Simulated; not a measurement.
## NaNbO3 (R-3): how G0W0 depends on its starting point

How much of the starting functional survives in the G0W0 gap of NaNbO3 (R-3)?

Main program and level: unnamed code; G0W0 on several functionals, plane waves, PAW.

## (1) The starting structure

Symmetry: R-3, No. 148, trigonal system. Conventional cell: a = 5.335 Å, b = 5.335 Å, c = 15.611 Å, α = 90.00°, β = 90.00°, γ = 120.00°. Na has 6 O at 2.37 to 2.46 Å nearest. Nearest to Nb lie 6 O at 1.89 to 2.11 Å. O has 2 Nb at 1.89 to 2.11 Å and 2 Na at 2.37 to 2.46 Å nearest. Farther neighbours and most contacts between anions are not listed.

As a file:

```cif
data_structure
_symmetry_space_group_name_H-M 'R-3:H'
_symmetry_Int_Tables_number 148
_cell_length_a 5.3350
_cell_length_b 5.3350
_cell_length_c 15.6110
_cell_angle_alpha 90.000
_cell_angle_beta 90.000
_cell_angle_gamma 120.000
_cell_volume 384.80
loop_
_atom_site_label
_atom_site_type_symbol
_atom_site_symmetry_multiplicity
_atom_site_Wyckoff_symbol
_atom_site_fract_x
_atom_site_fract_y
_atom_site_fract_z
_atom_site_occupancy
Na1 Na 6 c 0.33333 0.66667 0.30842 1
Nb1 Nb 6 c 0.66667 0.33333 0.18376 1
O1 O 18 f 0.93349 0.27842 0.09520 1
```

Geometry: measured cell, ions relaxed with LDA. The runs that relaxed it are not among those shown. The default PAW set here is soft_2. Its files were made with PBE.

## (2) G0W0 on LDA

Now the one-shot GW correction: screening in the RPA, then the self-energy of the levels asked for.

This step: G0W0 on LDA, plane waves, PAW.

input.yaml

```yaml
crystal:
  lattice:
    - [2.6675, 1.5400818431, 5.2036666667]
    - [-2.6675, 1.5400818431, 5.2036666667]
    - [0.0, -3.0801636861, 5.2036666667]
  atoms:
    - { symbol: Na, position: [0.3582440726, 0.3582440726, 0.3582440726] }
    - { symbol: Na, position: [0.6417559274, 0.6417559274, 0.6417559274] }
    - { symbol: Nb, position: [0.149572231, 0.149572231, 0.149572231] }
    - { symbol: Nb, position: [0.850427769, 0.850427769, 0.850427769] }
    - { symbol: O, position: [0.5598637174, 0.9713129731, 0.1832226027] }
    - { symbol: O, position: [0.1832226027, 0.5598637174, 0.9713129731] }
    - { symbol: O, position: [0.9713129731, 0.1832226027, 0.5598637174] }
    - { symbol: O, position: [0.4401362826, 0.0286870269, 0.8167773973] }
    - { symbol: O, position: [0.8167773973, 0.4401362826, 0.0286870269] }
    - { symbol: O, position: [0.0286870269, 0.8167773973, 0.4401362826] }
kpoints:
  mp_grid: { grid: [4, 4, 4] }
hamiltonian:
  xc: lda
scf:
  occupations: { method: fixed }
gw:
  n_empty_bands: 703
  ecut_chi: 180.0
  qp_bands: [v3, c3]
  qp_kpoints: band_edges
  screening: { model: contour_deformation }
```

The run is started by

```sh
$ dft run input.yaml --threads 3 --pin off --max-ram 92160MiB --backend cuda --events-out ev --progress --plain --runs-dir out --devices 1 --max-vram 13GiB
```

Numbers of over 12 decimals in the logs are rounded to 6 here.

What it wrote:

```text
GPUs: using 1 of 1 available (devices: 1).
Engine: dft, x86_64-unknown-linux-gnu
Pseudopotentials: kind: paw
Pseudopotential: Na, paw, valence charge 9, recommended cutoff 420 eV (normal), Na.paw
Pseudopotential: Nb, paw, valence charge 13, recommended cutoff 420 eV (normal), Nb.paw
Pseudopotential: O, paw, valence charge 6, recommended cutoff 420 eV (normal), O.paw
Functional definition: SPW92
  exchange = slater_x
  correlation = pw_c
device memory: the entry about to start is reckoned to put 3.5 GiB on a device that reports 53.0 GiB free (of which the cap on the GPU budget leaves the run 13.0 GiB)
GPU FFT provider: cuFFT
GPU libraries: cuBLAS 13.8.2, cuFFT 12.4.0, cuSOLVER 12.3.4
Crystal: 10 atoms, lattice volume = 128.265 Å³
Basis set: ecut = 420 eV, 2489 PW (Γ)
Bands: 50, of which v1, the nominal top of the filled ones, is band 40 counted from 1 (39 counted from 0)
Symmetry: 6 space group operations
Space group: R-3 (ITA 148), of the structure as read, at distance tolerance 5.0e-5 Å
k-points: 14 of 64
Non-local potential: Na, projectors of the file, l = 0: 3, l = 1: 2, l = 2: 1
Non-local potential: Nb, projectors of the file, l = 0: 3, l = 1: 2, l = 2: 2, l = 3: 1
Non-local potential: O, projectors of the file, l = 0: 2, l = 1: 2, l = 2: 1
PAW form: soft (Blöchl's): semilocal exchange-correlation on the pseudo side does not see the compensation charge
PAW frozen core: Na, regenerated for the run's functional, and the local potential with it (the file was generated under x = pbe(κ = 0.804, μ = 0.219515), c = pbe(β = 0.066725))
PAW frozen core: Nb, regenerated for the run's functional, and the local potential with it (the file was generated under x = pbe(κ = 0.804, μ = 0.219515), c = pbe(β = 0.066725))
PAW frozen core: O, regenerated for the run's functional, and the local potential with it (the file was generated under x = pbe(κ = 0.804, μ = 0.219515), c = pbe(β = 0.066725))
PAW one-centre angular grid: Na, 110 points (default); XC on 64 Gauss nodes
PAW one-centre angular grid: Nb, 590 points (default); XC on 64 Gauss nodes
PAW one-centre angular grid: O, 110 points (default); XC on 64 Gauss nodes
Initial density: superposition of atomic densities (neutral atoms: chi_scale 0, normalization atom), corrected by the library's trained network
Initial wavefunctions: pseudopotential atomic-orbital guess
GPU buffer pool allocated for 91125 grid points (all kernels)
GPU transforms: local potential and band sums: pruned to the plane-wave sphere, on 45×45×45
Functional: x = slater, c = lda
SCF iter   1: F=—  HF=-15160.517853 eV  |F-HF|=—  |Δ(HF+E_count)|=         —  Δρ=1.88e-2  dr2=4.06e-1  ethr=1.77e-3  ⟨swp⟩=5.0  Hψ=2379  notcnv=0  defer=108
preconditioner: auto → Resta (q_TF=auto, 2.522 Å⁻¹)  ε∞=4.2  [insulator: Δε(μ)=3.918 eV  Ē_g=14.257 eV  n_scr=34 (ndim 8)  ℏωp=25.4 eV  f_vac=0.115  ε∞_Penn≈4.2]
SCF iter   2: F=—  HF=-15160.433780 eV  |F-HF|=—  |Δ(HF+E_count)|=   8.41e-2  Δρ=7.57e-3  dr2=6.71e-2  ethr=5.08e-4  ⟨swp⟩=2.0  Hψ=1111  notcnv=0  defer=98
SCF iter   3: F=—  HF=-15160.420375 eV  |F-HF|=—  |Δ(HF+E_count)|=   1.34e-2  Δρ=2.72e-3  dr2=8.53e-3  ethr=8.38e-5  ⟨swp⟩=2.0  Hψ=925  notcnv=0  defer=112
SCF iter   4: F=—  HF=-15160.417909 eV  |F-HF|=—  |Δ(HF+E_count)|=   2.47e-3  Δρ=5.55e-4  dr2=3.73e-4  ethr=1.07e-5  ⟨swp⟩=2.0  Hψ=927  notcnv=0  defer=112
SCF iter   5: F=—  HF=-15160.417857 eV  |F-HF|=—  |Δ(HF+E_count)|=   5.24e-5  Δρ=1.21e-4  dr2=2.49e-5  ethr=4.66e-7  ⟨swp⟩=2.8  Hψ=953  notcnv=0  defer=59
SCF iter   6: F=—  HF=-15160.417861 eV  |F-HF|=—  |Δ(HF+E_count)|=   3.77e-6  Δρ=3.65e-5  dr2=1.60e-6  ethr=3.11e-8  ⟨swp⟩=2.0  Hψ=912  notcnv=0  defer=53
SCF iter   7: F=-15160.417861 eV  HF=-15160.417861 eV  |F-HF|=4.34e-9  |Δ(HF+E_count)|=   1.73e-7  Δρ=4.90e-6  dr2=3.00e-8  ethr=1.25e-10  ⟨swp⟩=8.9  Hψ=2613  notcnv=0
SCF 1 converged in 7 iterations: F = -15160.417861 eV  dr2 = 3.00e-8
  greatest PAW one-centre occupation: 0.999 electrons in one spin orbital (limit 2), on the Na atom at site 1 (counted from 0), in its partial waves of l = 0
device memory: the entry about to start is reckoned to put 4.4 GiB on a device that reports 52.8 GiB free (of which the cap on the GPU budget leaves the run 13.0 GiB)
NSCF: frozen V_eff on 14 k-points
the band table was solved once the SCF had ended and its energy, with any forces and stress, was formed, with the checks that follow a solve (2580 applications of the Hamiltonian). They found nothing against the state; the energy, forces and stress were not computed again (output.eigenvalues in the input reference)
device memory: the entry about to start is reckoned to put 5.7 GiB on a device that reports 52.9 GiB free (of which the cap on the GPU budget leaves the run 13.0 GiB)
NSCF: frozen V_eff on 14 k-points
G₀W₀ screening: q 1/14
[... further progress lines ...]
device memory: the entry about to start is reckoned to put 1.0 GiB on a device that reports 58.5 GiB free (of which the cap on the GPU budget leaves the run 13.0 GiB)
NSCF: frozen V_eff on 1 k-points
device memory: the entry about to start is reckoned to put 1.0 GiB on a device that reports 58.5 GiB free (of which the cap on the GPU budget leaves the run 13.0 GiB)
NSCF: frozen V_eff on 1 k-points
device memory: the entry about to start is reckoned to put 1.0 GiB on a device that reports 58.5 GiB free (of which the cap on the GPU budget leaves the run 13.0 GiB)
NSCF: frozen V_eff on 1 k-points
SCF converged after 7 iterations
Free energy (F): -15160.417861 eV
Harris-Foulkes:  -15160.417861 eV  (|F-HF|=4.34e-9)
Internal energy: -15160.417861 eV  (E = F + TS)
E sigma→0 (E₀):  -15160.417861 eV
Fermi energy:    5.516099 eV
--- Per-component energies (eV) ---
  E_band       = -816.337478
  E_kinetic    = 2077.824492
  E_local      = -6810.773321  (includes V_loc(G=0)·N_el)
  E_nonlocal   = 770.935058
  E_hartree    = 2374.898247
  E_xc         = -861.249282
  E_vxc        = -1085.263614  (∫ρ·V_xc dr)
  E_paw        = -7298.687437  (= ΣΔE_a)
  E_vpaw       = -518.869938  (= ΣTr[D̂ρ^β])
  E_aug_tail   = 0.014990  (compensation charges beyond the density's cutoff)
  E_ewald      = -5415.095306
  E_core_change = 1.714698  (= ΣΔE_core)
  E_smearing   = -0.000000  (= −TS)
  E_closure    = 0.000000  (closes the sum)
  Σ components = -15160.417861   (vs F -15160.417861, Δ=0.00e0)
--- Band table (eV; the first three rows and the last of 14) ---
  k-point 0: bands = [... 36 lower, 5.1226, 5.3739, 5.3739, 5.4291, 10.1656, 10.1669, 10.5516, 10.5516, ... 6 higher]
  k-point 1: bands = [... 36 lower, 5.1082, 5.2212, 5.3976, 5.4650, 9.9043, 10.0251, 10.3304, 10.4863, ... 6 higher]
  k-point 2: bands = [... 36 lower, 5.1385, 5.2407, 5.3858, 5.5123, 9.7072, 9.9797, 10.1539, 10.4662, ... 6 higher]
  k-point 13: bands = [... 36 lower, 5.1398, 5.4091, 5.4153, 5.4153, 9.9622, 10.4435, 10.5495, 10.5495, ... 6 higher]
--- G₀W₀: contour deformation, 6 samples at zero and on the imaginary axis and 1 off it, 64 q-points, 703 empty bands' worth ---
  eigenvalues of the whole cell's RPA ε∞ on this k-mesh (on a slab, of 1 + 4πα/V) = 2.8322, 4.4015, 4.4015; static W/v taken at q = 0 is 0.255731
  bands read: the sum over 743 bands ends inside a degenerate multiplet in 1 slot, whose members it reads at an even weight; the widest, k=13: bands 743 to 744 (counted from 1) at 1/2 each
  gw.qp_kpoints: band_edges: 14 of 14 stored k-points solved, in 1 pass; an edge of the gap read off the rows below is read off those points alone
    ik  band        ε_KS         Σx   Σc(E_QP)       V_xc       Z   E_QP_lin       E_QP  E_QP is
     0    38      5.3739   -25.9050     4.2194   -20.9729  0.7393     4.6529     4.6612  root
     0    39      5.3739   -25.9050     4.2194   -20.9729  0.7393     4.6529     4.6612  root
     0    40      5.4291   -25.6346     4.1947   -20.7493  0.7359     4.7306     4.7385  root
     0    41     10.1656   -13.7563    -5.4741   -20.5836  0.7677    11.5486    11.5187  root
     0    42     10.1669   -13.3484    -5.1419   -19.8007  0.7692    11.5043    11.4774  root
     0    43     10.5516   -14.6179    -5.1703   -21.1536  0.7606    11.9473    11.9169  root
     1    38      5.2212   -25.2843     4.2313   -20.3255  0.7358     4.4845     4.4937  root
     1    39      5.3976   -25.7219     4.2052   -20.8107  0.7378     4.6834     4.6916  root
     1    40      5.4650   -25.9196     4.2446   -20.9728  0.7368     4.7547     4.7628  root
     1    41      9.9043   -13.4041    -4.9872   -19.6954  0.7751    11.2326    11.2084  root
     1    42     10.0251   -13.8396    -5.1874   -20.3619  0.7715    11.3869    11.3600  root
     1    43     10.3304   -14.1282    -5.2038   -20.6773  0.7662    11.7044    11.6757  root
     2    38      5.2407   -25.3673     4.2328   -20.4222  0.7321     4.5195     4.5284  root
     2    39      5.3858   -25.8274     4.1563   -20.9777  0.7387     4.6846     4.6924  root
     2    40      5.5123   -25.9942     4.2603   -21.0271  0.7374     4.7974     4.8055  root
     2    41      9.7072   -13.8490    -5.0265   -20.2058  0.7765    11.0616    11.0374  root
     2    42      9.9797   -13.9065    -4.9560   -20.1680  0.7719    11.3099    11.2852  root
     2    43     10.1539   -13.4515    -5.0665   -19.8310  0.7745    11.4922    11.4670  root
     3    38      5.2703   -25.5029     4.2391   -20.5423  0.7364     4.5400     4.5488  root
     3    39      5.3902   -25.7552     4.2393   -20.8053  0.7368     4.6713     4.6797  root
     3    40      5.4850   -25.7452     4.2081   -20.8424  0.7365     4.7825     4.7903  root
     3    41      9.8251   -13.3191    -5.0887   -19.7203  0.7767    11.1619    11.1375  root
     3    42     10.1521   -14.0962    -5.1353   -20.5645  0.7685    11.5124    11.4851  root
     3    43     10.3265   -14.2029    -5.1579   -20.7058  0.7662    11.6999    11.6715  root
[...]
12    42      9.9379   -13.9643    -5.0912   -20.3843  0.7721    11.2924    11.2666  root
    12    43     10.1694   -14.2311    -4.9744   -20.5157  0.7677    11.5054    11.4795  root
    13    38      5.4091   -25.3360     4.2315   -20.4036  0.7333     4.6999     4.7082  root
    13    39      5.4153   -25.9956     4.2109   -21.0775  0.7399     4.7001     4.7081  root
    13    40      5.4153   -25.9956     4.2109   -21.0775  0.7399     4.7001     4.7081  root
    13    41      9.9622   -13.2855    -5.3899   -20.0063  0.7737    11.3203    11.2931  root
    13    42     10.4435   -13.8498    -5.2508   -20.4197  0.7630    11.7920    11.7626  root
    13    43     10.5495   -14.6979    -5.1305   -21.1953  0.7606    11.9468    11.9165  root
```

It took 54 s on 1 × NVIDIA H100 80GB HBM3 (shared by 6 runs) with 3 threads of AMD EPYC 7R13 (Zen 3), shared host; peak memory 2.5 GiB.

Reading the cycles: dr2 is the Hartree energy of the density residual (eV), the measure of convergence; HF is the Harris–Foulkes estimate of the energy, which meets the free energy F at convergence.

Numbers from this step:

| Quantity | Value |
| --- | --- |
| bands summed | 743 |
| RPA ε∞ on this mesh (eigenvalues) | 2.832, 4.402, 4.402 |
| plane waves in the screening matrix | 713 |
| q-points in the mesh | 64 |
| G0W0 gap on the mesh | 6.145 eV |
| k of the valence top | 0, -0.5, -0.5 |
| k of the conduction bottom | 0, -0.5, -0.5 |
| starting gap on the mesh | 4.129 eV |
| Z at the valence top | 0.7379 |
| Z at the conduction bottom | 0.7783 |
| least direct G0W0 gap on the computed points | 6.145 eV |

The gap on the mesh goes from 4.13 eV to 6.15 eV, a correction of +2.02 eV. Between the two edge states, bare exchange in place of the xc potential would open the gap by 11.25 eV, and correlation takes back 9.24 eV.

(Continued in part 2 of 2.)

[Paths, hosts, dates, memory and timing lines, banners, echoed tables and standing remarks are left out of the program output.]

[Logs are printed without paths, hosts, clocks, repeated set-up lines and the standing remarks that a program may print on its own settings, such as how far it seeks lower states.]

[Runs of the session that timed out or met a known fault of the program may be left out.]

[Cells called generated may have been cut or substituted from an entry of the Crystallography Open Database or the Materials Project.]

[Hosts, paths, dates, database ids (printed as entryN), source tags and the programs' standing remarks are cut or masked in the printed files.]
